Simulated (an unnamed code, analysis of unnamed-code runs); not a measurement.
## H centre (neutral interstitial F) in BaF2: hyperfine coupling, PBE

How near does this set-up come to the measured hyperfine coupling? Subject: H centre (neutral interstitial F) in BaF2. Set-up: PBE, 24-site cell, PBE lattice, 420 eV, k: the single point 1/4 1/4 1/4 then 2x2x2 shifted 0.5 0.5 0.5, wide Gaussian smearing. The model is a cell of 24 host atoms with 1 F put in. The isotropic coupling follows from the spin density at the nucleus, the nuclear g-factor and the total spin.

**The experiment.** 19F on the interstitial side, contact part, printed as 265 G: 742.7 MHz, by EPR (spin resonance) (quoted in “Geometry and charge distribution of H centres in the fluorite structure”, 1981, S Parker, K S Song, C R A Catlow and A M Stoneham, quoting earlier work (1974)). 19F on the lattice side, contact part, printed as 246 G: 689.4 MHz, by EPR (spin resonance) (quoted in “Geometry and charge distribution of H centres in the fluorite structure”, 1981, S Parker, K S Song, C R A Catlow and A M Stoneham, quoting earlier work (1974)). The calculation is set beside it at the end.

Calculated with the unnamed code; plane-wave PAW DFT, PBE; relaxation of all atoms of a defect supercell.

## (1) The structure

The cell holds 25 atoms: 8 Ba and 17 F. Its edges and angles: a = 8.833 Å, b = 8.833 Å, c = 8.833 Å, α = 60.0°, β = 60.0°, γ = 60.0°. It derives from BaF2 (space group Fm-3m). Nearest the centre at fractional (0.338, 0.338, 0.338): F25 at 0.81 Å, F3 at 1.16 Å, Ba16 at 2.55 Å, Ba10 at 2.55 Å, Ba19 at 2.55 Å, F8 at 2.74 Å, F14 at 2.74 Å, F5 at 2.74 Å.

The host's primitive cell comes from a first run (plane-wave PAW DFT, PBE; relaxation of the host's cell and atoms): vectors of 4.417, 4.417 and 4.417 Å. That is 20.31 Å³ an atom, 2.2 % over the diffraction cell's volume. The supercell is built on it.

## (2) Relaxation, charge 0

Every later number rests on the structure around the defect, so the atoms are relaxed at the host's lattice first.

Input file relax/input.yaml:

```yaml
relax:
  f_tol: 0.02
  max_steps: 80
  escape_saddle: false
crystal:
  lattice:
    - [0.0, 6.24599127, 6.24599127]
    - [6.24599127, 0.0, 6.24599127]
    - [6.24599127, 6.24599127, 0.0]
  atoms:
    - { symbol: Ba, position: [0.0, 0.0, 0.0] }
    - { symbol: F, position: [0.125, 0.125, 0.125] }
    - { symbol: F, position: [0.391178377, 0.391178377, 0.391178377] }
    - { symbol: Ba, position: [0.0, 0.0, 0.5] }
    - { symbol: F, position: [0.125, 0.125, 0.625] }
    - { symbol: F, position: [0.375, 0.375, 0.875] }
    - { symbol: Ba, position: [0.0, 0.5, 0.0] }
    - { symbol: F, position: [0.125, 0.625, 0.125] }
    - { symbol: F, position: [0.375, 0.875, 0.375] }
    - { symbol: Ba, position: [0.0, 0.5, 0.5] }
    - { symbol: F, position: [0.125, 0.625, 0.625] }
    - { symbol: F, position: [0.375, 0.875, 0.875] }
    - { symbol: Ba, position: [0.5, 0.0, 0.0] }
    - { symbol: F, position: [0.625, 0.125, 0.125] }
    - { symbol: F, position: [0.875, 0.375, 0.375] }
    - { symbol: Ba, position: [0.5, 0.0, 0.5] }
    - { symbol: F, position: [0.625, 0.125, 0.625] }
    - { symbol: F, position: [0.875, 0.375, 0.875] }
    - { symbol: Ba, position: [0.5, 0.5, 0.0] }
    - { symbol: F, position: [0.625, 0.625, 0.125] }
    - { symbol: F, position: [0.875, 0.875, 0.375] }
    - { symbol: Ba, position: [0.5, 0.5, 0.5] }
    - { symbol: F, position: [0.625, 0.625, 0.625] }
    - { symbol: F, position: [0.875, 0.875, 0.875] }
    - { symbol: F, position: [0.300504, 0.300504, 0.300504] }
basis:
  ecutwfc: 420
  xc_grid: 2
hamiltonian:
  xc: pbe
kpoints:
  mp_grid: { grid: [1, 1, 1], shift: [0.25, 0.25, 0.25] }
magnetization:
  spin_polarized: true
  initial_magnetization: 1
  spin_locking: { lock_magnetization: hard }
scf:
  occupations: { method: gaussian, width: 1.0 }
  max_iter: 60
output:
  forces: true
checkpoint:
  write: "../relax.run"
  compress: false
  write_wavefunctions: true
  write_every: 100000
```

Started as:

```console
> dft run input.yaml --threads 2 --pin off --max-ram 3768MiB --backend cpu --events-out ev --progress --plain --runs-dir out
```

Numbers of over 12 decimals in the logs are rounded to 6 here.

Output:

```text
[... repeated set-up lines and file paths are left out, and long positions are rounded to six places ...]
band count auto-derived: 138 (N_el = 199.0; filled up to band 100; 125 by the electrons, moments and atoms)
Engine: dft, aarch64-unknown-linux-gnu
Pseudopotentials: kind: paw
Pseudopotential: Ba, paw, valence charge 10, recommended cutoff 420 eV (normal), Ba.paw
Pseudopotential: F, paw, valence charge 7, recommended cutoff 420 eV (normal), F.paw
Functional definition: PBE
  parameter kappa = 0.804
  parameter beta = 0.066725
  exchange = pbe_x(kappa = kappa, mu = beta*pi^2/3)
  correlation = pbe_c(beta = beta)
Crystal: 25 atoms, lattice volume = 487.342 Å³
Basis set: ecut = 420 eV, 9505 PW (Γ), exchange–correlation on 120×120×120 points (8 copies of the dense FFT grid, shifted against one another)
Bands: 138, of which v1, the nominal top of the filled ones, is band 100 counted from 1 (99 counted from 0)
Symmetry: 6 space group operations
Space group: R3m (ITA 160), of the structure as read, at distance tolerance 7.9e-5 Å
Magnetic group: BNS 160.65 (UNI 1295), of the structure as read, at distance tolerance 7.9e-5 Å
k-points: 1
Non-local potential: Ba, projectors of the file, l = 0: 3, l = 1: 2, l = 2: 2, l = 3: 2
Non-local potential: F, projectors of the file, l = 0: 2, l = 1: 2, l = 2: 1
PAW form: soft (Blöchl's): semilocal exchange-correlation on the pseudo side does not see the compensation charge
PAW one-centre angular grid: Ba, 194 points (default); XC on 64 Gauss nodes
PAW one-centre angular grid: F, 110 points (default); XC on 64 Gauss nodes
Initial density: superposition of atomic densities (chi_scale 0.1, normalization cell, long waves kept (reshape's long-wave potential 0.13 eV rms))
Starting moments: Σ|m| = 1 μB on 25 of 25 sites
Initial wavefunctions: pseudopotential atomic-orbital guess
Functional: x = pbe(κ = 0.804, μ = 0.219515), c = pbe(β = 0.066725)
SCF iter   1: F=—  HF=-61409.382023 eV  |F-HF|=—  |Δ(HF+E_count)|=         —  Δρ=7.53e-2 (↑7.04e-2 ↓7.53e-2)  dr2=1.01e2  dr2_m=3.24e-1  M=1.000 μB ∫|m|=1.005 μB  β_m=0.30  ethr=3.10e-3  ⟨swp⟩=19.0  Hψ=2198  notcnv=0
preconditioner: auto → Resta (q_TF=auto, 2.350 Å⁻¹)  ε∞=4.5  [insulator: Δε(μ)=1.367 eV  Ē_g=11.094 eV  σ=1.000 eV  W_gap=0.64  n_scr=112 (ndim 8)  ℏωp=20.7 eV  f_vac=0.000  D(μ)=2.24/eV (n_scr^D=8)  ε∞_Penn≈4.5]
spin=Collinear: Resta preconditioning applied to the charge; magnetization (m = ρ↑ − ρ↓) channel mixes plain (no charge-response kernel on spin).
SCF iter   2: F=—  HF=-61388.961842 eV  |F-HF|=—  |Δ(HF+E_count)|=    2.04e1  Δρ=2.15e-2 (↑2.10e-2 ↓2.15e-2)  dr2=1.40e1  dr2_m=2.11e-1  M=1.000 μB ∫|m|=1.060 μB  β_m=0.35  ethr=3.10e-3  ⟨swp⟩=5.0  Hψ=1079  notcnv=0
SCF iter   3: F=—  HF=-61386.353081 eV  |F-HF|=—  |Δ(HF+E_count)|=    2.61e0  Δρ=1.50e-2 (↑1.20e-2 ↓1.50e-2)  dr2=6.26e0  dr2_m=1.98e-1  M=1.000 μB ∫|m|=1.032 μB  β_m=0.53  ethr=3.10e-3  ⟨swp⟩=2.5  Hψ=449  notcnv=0  defer=24
SCF iter   4: F=—  HF=-61384.837704 eV  |F-HF|=—  |Δ(HF+E_count)|=    1.52e0  Δρ=1.38e-2 (↑7.88e-3 ↓1.38e-2)  dr2=2.70e0  dr2_m=7.26e-2  M=1.000 μB ∫|m|=1.040 μB  β_m=0.51  ethr=3.10e-3  ⟨swp⟩=2.0  Hψ=434  notcnv=0  defer=25
SCF iter   5: F=—  HF=-61384.184616 eV  |F-HF|=—  |Δ(HF+E_count)|=   6.53e-1  Δρ=4.74e-3 (↑3.31e-3 ↓4.74e-3)  dr2=3.27e-1  dr2_m=2.03e-2  M=1.000 μB ∫|m|=1.044 μB  β_m=0.75  ethr=1.36e-3  ⟨swp⟩=2.0  Hψ=486  notcnv=0  defer=41
SCF iter   6: F=—  HF=-61384.359686 eV  |F-HF|=—  |Δ(HF+E_count)|=   1.75e-1  Δρ=3.01e-3 (↑1.61e-3 ↓3.01e-3)  dr2=8.93e-2  dr2_m=5.67e-3  M=1.000 μB ∫|m|=1.042 μB  β_m=0.76  ethr=1.64e-4  ⟨swp⟩=2.0  Hψ=368  notcnv=0  defer=41
SCF iter   7: F=—  HF=-61384.401443 eV  |F-HF|=—  |Δ(HF+E_count)|=   4.18e-2  Δρ=1.67e-3 (↑1.19e-3 ↓1.67e-3)  dr2=3.69e-2  dr2_m=4.96e-4  M=1.000 μB ∫|m|=1.043 μB  β_m=0.70  ethr=4.49e-5  ⟨swp⟩=2.0  Hψ=410  notcnv=0  defer=41
SCF iter   8: F=—  HF=-61384.423136 eV  |F-HF|=—  |Δ(HF+E_count)|=   2.17e-2  Δρ=6.94e-4 (↑3.85e-4 ↓6.94e-4)  dr2=6.17e-3  dr2_m=3.33e-4  M=1.000 μB ∫|m|=1.041 μB  β_m=0.85  ethr=1.86e-5  ⟨swp⟩=2.0  Hψ=502  notcnv=0  defer=42
SCF iter   9: F=—  HF=-61384.435799 eV  |F-HF|=—  |Δ(HF+E_count)|=   1.27e-2  Δρ=5.42e-4 (↑3.50e-4 ↓5.42e-4)  dr2=2.83e-3  dr2_m=1.01e-4  M=1.000 μB ∫|m|=1.039 μB  β_m=0.70  ethr=3.10e-6  ⟨swp⟩=2.0  Hψ=409  notcnv=0  defer=42
SCF iter  10: F=—  HF=-61384.436237 eV  |F-HF|=—  |Δ(HF+E_count)|=   4.38e-4  Δρ=1.61e-4 (↑1.07e-4 ↓1.61e-4)  dr2=3.72e-4  dr2_m=4.27e-5  M=1.000 μB ∫|m|=1.039 μB  β_m=0.85  ethr=1.42e-6  ⟨swp⟩=2.5  Hψ=345  notcnv=0  defer=42
SCF iter  11: F=—  HF=-61384.436680 eV  |F-HF|=—  |Δ(HF+E_count)|=   4.42e-4  Δρ=6.11e-5 (↑4.85e-5 ↓6.11e-5)  dr2=1.04e-4  dr2_m=1.18e-6  M=1.000 μB ∫|m|=1.039 μB  β_m=0.87  ethr=1.87e-7  ⟨swp⟩=2.0  Hψ=383  notcnv=0  defer=42
SCF iter  12: F=—  HF=-61384.436675 eV  |F-HF|=—  |Δ(HF+E_count)|=   4.27e-6  Δρ=4.20e-5 (↑3.78e-5 ↓4.20e-5)  dr2=4.71e-5  dr2_m=2.12e-7  M=1.000 μB ∫|m|=1.039 μB  β_m=0.80  ethr=5.23e-8  ⟨swp⟩=2.0  Hψ=394  notcnv=0  defer=42
SCF iter  13: F=—  HF=-61384.436671 eV  |F-HF|=—  |Δ(HF+E_count)|=   4.41e-6  Δρ=2.95e-5 (↑1.84e-5 ↓2.95e-5)  dr2=1.76e-5  dr2_m=7.15e-7  M=1.000 μB ∫|m|=1.039 μB  β_m=0.90  ethr=2.36e-8  ⟨swp⟩=2.0  Hψ=442  notcnv=0  defer=42
SCF iter  14: F=—  HF=-61384.436673 eV  |F-HF|=—  |Δ(HF+E_count)|=   2.17e-6  Δρ=2.21e-5 (↑1.50e-5 ↓2.21e-5)  dr2=5.88e-6  dr2_m=1.37e-7  M=1.000 μB ∫|m|=1.039 μB  β_m=0.75  ethr=5.03e-9  ⟨swp⟩=3.5  Hψ=735  notcnv=0
SCF iter  15: F=-61384.436672 eV  HF=-61384.436672 eV  |F-HF|=4.17e-7  |Δ(HF+E_count)|=   6.55e-7  Δρ=5.68e-6 (↑3.58e-6 ↓5.68e-6)  dr2=7.29e-7  dr2_m=1.73e-8  M=1.000 μB ∫|m|=1.039 μB  ethr=2.96e-9  ⟨swp⟩=3.0  Hψ=667  notcnv=0
SCF 1 converged in 15 iterations: F = -61384.436672 eV  dr2 = 7.29e-7
  greatest PAW one-centre occupation: 0.955 electrons in one spin orbital (limit 2), on the Ba atom at site 21 (counted from 0), in its partial waves of l = 0
relax step   1: F+E_penalty+E_count = -61384.43667196 eV  Δ(F+E_penalty+E_count) = +0.000e0 eV  max|allowed force component| = 1.144e0 eV/Å  Δτ_max = 0.0000 Å  (15 SCF iters, dr2 threshold 1.00e-5 eV, accepted)
[... the SCF cycles and remarks between the steps are left out from here to the last step ...]
relax step   2: F+E_penalty+E_count = -61384.91120325 eV  Δ(F+E_penalty+E_count) = -4.745e-1 eV  max|allowed force component| = 8.218e-1 eV/Å  Δτ_max = 0.1945 Å  (10 SCF iters, dr2 threshold 8.18e-5 eV, accepted)
relax step   3: F+E_penalty+E_count = -61385.17192548 eV  Δ(F+E_penalty+E_count) = -2.607e-1 eV  max|allowed force component| = 4.571e-1 eV/Å  Δτ_max = 0.1949 Å  (9 SCF iters, dr2 threshold 4.22e-5 eV, accepted)
relax step   4: F+E_penalty+E_count = -61385.30559333 eV  Δ(F+E_penalty+E_count) = -1.337e-1 eV  max|allowed force component| = 2.674e-1 eV/Å  Δτ_max = 0.2000 Å  (7 SCF iters, dr2 threshold 6.47e-5 eV, accepted)
relax step   5: F+E_penalty+E_count = -61385.37895692 eV  Δ(F+E_penalty+E_count) = -7.336e-2 eV  max|allowed force component| = 1.318e-1 eV/Å  Δτ_max = 0.2000 Å  (7 SCF iters, dr2 threshold 2.21e-5 eV, accepted)
relax step   6: F+E_penalty+E_count = -61385.38017091 eV  Δ(F+E_penalty+E_count) = -1.214e-3 eV  max|allowed force component| = 7.526e-2 eV/Å  Δτ_max = 0.2000 Å  (8 SCF iters, dr2 threshold 4.22e-6 eV, accepted)
relax step   7: F+E_penalty+E_count = -61385.40819878 eV  Δ(F+E_penalty+E_count) = -2.803e-2 eV  max|allowed force component| = 1.674e-2 eV/Å  Δτ_max = 0.0484 Å  (8 SCF iters, dr2 threshold 1.38e-6 eV, accepted)
iter 1 solved again at ethr=1.55e-10 eV; its pass at ethr=3.10e-3 eV (dr2=3.08e-7 eV) is discarded
SCF iter   1: F=—  HF=-61385.408198 eV  |F-HF|=—  |Δ(HF+E_count)|=         —  Δρ=4.88e-6 (↑4.61e-6 ↓4.88e-6)  dr2=3.06e-7  dr2_m=5.60e-9  M=1.000 μB ∫|m|=1.022 μB  β_m=0.30  ethr=1.55e-10  ⟨swp⟩=1.0  Hψ=768  notcnv=0
SCF iter   2: F=—  HF=-61385.408199 eV  |F-HF|=—  |Δ(HF+E_count)|=   1.52e-7  Δρ=3.36e-6 (↑3.29e-6 ↓3.36e-6)  dr2=1.74e-7  dr2_m=3.02e-9  M=1.000 μB ∫|m|=1.022 μB  β_m=0.65  ethr=1.54e-10  ⟨swp⟩=1.0  Hψ=228  notcnv=0
SCF iter   3: F=—  HF=-61385.408199 eV  |F-HF|=—  |Δ(HF+E_count)|=   2.81e-7  Δρ=4.85e-6 (↑1.77e-6 ↓4.85e-6)  dr2=2.12e-7  dr2_m=1.43e-8  M=1.000 μB ∫|m|=1.022 μB  β_m=0.53  ethr=5.03e-11  ⟨swp⟩=3.0  Hψ=684  notcnv=0
SCF iter   4: F=-61385.408199 eV  HF=-61385.408199 eV  |F-HF|=7.62e-8  |Δ(HF+E_count)|=   7.92e-9  Δρ=3.27e-6 (↑7.97e-7 ↓3.27e-6)  dr2=9.03e-8  dr2_m=7.73e-9  M=1.000 μB ∫|m|=1.022 μB  ethr=5.03e-11  ⟨swp⟩=2.0  Hψ=838  notcnv=0
SCF 8 converged in 4 iterations: F = -61385.408199 eV  dr2 = 9.03e-8
relax step   8: F+E_penalty+E_count = -61385.40819878 eV  Δ(F+E_penalty+E_count) = -2.627e-9 eV  max|allowed force component| = 1.660e-2 eV/Å  Δτ_max = 0.0000 Å  (4 SCF iters, accepted)
NSCF: frozen V_eff on 1 k-points
the band table was solved once a step of the walk had ended and its energy, with any forces and stress, was formed, with the checks that follow a solve (1521 applications of the Hamiltonian). They found nothing against the state; [...]
SCF converged after 4 iterations
Magnetization: 1.0000 μB (100.0000 up, 99.0000 down)
Absolute magnetization: 1.0225 μB (∫|ρ↑−ρ↓|, with the PAW one-centre terms)
Spin contamination: 0.0006 ħ² per cell (⟨S²⟩ above its minimum at these occupations)
Per-site moments (μB) at R_I (Å): [(0.00482633, 1.068215), (0.038376, 1.068215), (0.037810, 1.070735), [... 22 left out ...]
Free energy (F): -61385.408199 eV
Harris-Foulkes:  -61385.408199 eV  (|F-HF|=7.62e-8)
Internal energy: -61383.939123 eV  (E = F + TS)
E sigma→0 (E₀):  -61384.673661 eV
Entropy (-TS):   -1.469075 eV (-58.763 meV/atom)
Fermi energy:    4.212555 (↑ 6.742932, ↓ 4.212555) eV
--- Per-component energies (eV) ---
  E_band       = -859.103714
  E_kinetic    = 4867.918917
  E_local      = -12989.965824  (includes V_loc(G=0)·N_el)
  E_nonlocal   = 1702.571442
  E_hartree    = 4904.034754
  E_xc         = -2716.944573
  E_vxc        = -2842.902208  (∫ρ·V_xc dr)
  E_paw        = -45211.679978  (= ΣΔE_a)
  E_vpaw       = -1404.826022  (= ΣTr[D̂ρ^β])
  E_aug_tail   = 0.034936  (compensation charges beyond the density's cutoff)
  E_ewald      = -11939.908798
  E_smearing   = -1.469075  (= −TS)
  E_closure    = -0.000000  (closes the sum)
  Σ components = -61385.408199   (vs F -61385.408199, Δ=0.00e0)
--- Forces (eV/Å), atoms counted from 1 ---
  atom   1  Ba    -0.01450272    -0.01450272    -0.01450272
  atom   2  F     -0.00030522    -0.00030522    -0.00030522
  atom   3  F      0.00675235     0.00675235     0.00675235
  atom   4  Ba     0.01304194     0.01304194     0.00223280
  atom   5  F     -0.00112706    -0.00112706     0.00722297
  atom   6  F     -0.00450819    -0.00450819    -0.00595886
  atom   7  Ba     0.01304194     0.00223280     0.01304194
  atom   8  F     -0.00112706     0.00722297    -0.00112706
  atom   9  F     -0.00450819    -0.00595886    -0.00450819
  atom  10  Ba     0.01651183    -0.00876287    -0.00876287
  atom  11  F      0.00598068    -0.00447125    -0.00447125
  atom  12  F     -0.01659867     0.00431454     0.00431454
  atom  13  Ba     0.00223280     0.01304194     0.01304194
  atom  14  F      0.00722297    -0.00112706    -0.00112706
  atom  15  F     -0.00595886    -0.00450819    -0.00450819
  atom  16  Ba    -0.00876287     0.01651183    -0.00876287
  atom  17  F     -0.00447125     0.00598068    -0.00447125
  atom  18  F      0.00431454    -0.01659867     0.00431454
  atom  19  Ba    -0.00876287    -0.00876287     0.01651183
  atom  20  F     -0.00447125    -0.00447125     0.00598068
  atom  21  F      0.00431454     0.00431454    -0.01659867
  atom  22  Ba    -0.00144136    -0.00144136    -0.00144136
  atom  23  F      0.00047345     0.00047345     0.00047345
  atom  24  F     -0.00169973    -0.00169973    -0.00169973
  atom  25  F      0.00437229     0.00437229     0.00437229
  max |Σ_I F_I| component: 1.40e-5 eV/Å
--- Band table (eV) ---
  k-point 0 ↑: bands = ["-19.9947", "-19.8712", "-19.8439", "-19.8439", [... 130 left out ...] "14.3467", "14.3467", "14.4026", "14.4843"]
  k-point 0 ↓: bands = ["-19.9894", "-19.8686", "-19.8418", "-19.8418", [... 130 left out ...] "14.3554", "14.3554", "14.4143", "14.4906"]
--- Relaxed structure (8 steps of the walk, 8 accepted, 0 SCFs on fresh bases) ---
  F+E_penalty+E_count = -61385.40819878 eV   max|allowed force component| = 1.660e-2 eV/Å
  atoms:
    - { symbol: Ba, position: [0.002668, 0.002668, 0.002668] }
    - { symbol: F, position: [0.122354, 0.122354, 0.122354] }
    - { symbol: F, position: [0.382955, 0.382955, 0.382955] }
    - { symbol: Ba, position: [0.008020, 0.008020, 0.496858] }
    - { symbol: F, position: [0.121820, 0.121820, 0.642461] }
    - { symbol: F, position: [0.383499, 0.383499, 0.863054] }
    - { symbol: Ba, position: [0.008020, 0.496858, 0.008020] }
    - { symbol: F, position: [0.121820, 0.642461, 0.121820] }
    - { symbol: F, position: [0.383499, 0.863054, 0.383499] }
    - { symbol: Ba, position: [0.008749, 0.496897, 0.496897] }
    - { symbol: F, position: [0.124479, 0.627924, 0.627924] }
    - { symbol: F, position: [0.380694, 0.877610, 0.877610] }
    - { symbol: Ba, position: [0.496858, 0.008020, 0.008020] }
    - { symbol: F, position: [0.642461, 0.121820, 0.121820] }
    - { symbol: F, position: [0.863054, 0.383499, 0.383499] }
    - { symbol: Ba, position: [0.496897, 0.008749, 0.496897] }
    - { symbol: F, position: [0.627924, 0.124479, 0.627924] }
    - { symbol: F, position: [0.877610, 0.380694, 0.877610] }
    - { symbol: Ba, position: [0.496897, 0.496897, 0.008749] }
    - { symbol: F, position: [0.627924, 0.627924, 0.124479] }
    - { symbol: F, position: [0.877610, 0.877610, 0.380694] }
    - { symbol: Ba, position: [0.502923, 0.502923, 0.502923] }
    - { symbol: F, position: [0.628800, 0.628800, 0.628800] }
    - { symbol: F, position: [0.876611, 0.876611, 0.876611] }
    - { symbol: F, position: [0.252535, 0.252535, 0.252535] }
```

The job ended after 78 s (2 threads of Arm Neoverse V2, shared host; peak memory 1 GiB; 2.5 min of CPU time).

The run converged, but on settings that a careful run would not use, so its numbers are not the defect's.

(Continued in part 2 of 2.)

[Logs are printed without paths, hosts, clocks, repeated set-up lines and the standing remarks that a program may print on its own settings, such as how far it seeks lower states.]

[Hosts, paths, dates, database ids (printed as entryN), source tags and the programs' standing remarks are cut or masked in the printed files.]

[For some hosts the program warned that the k-mesh of the response run may be too coarse for force constants and the static dielectric constant; such warnings are not shown here.]
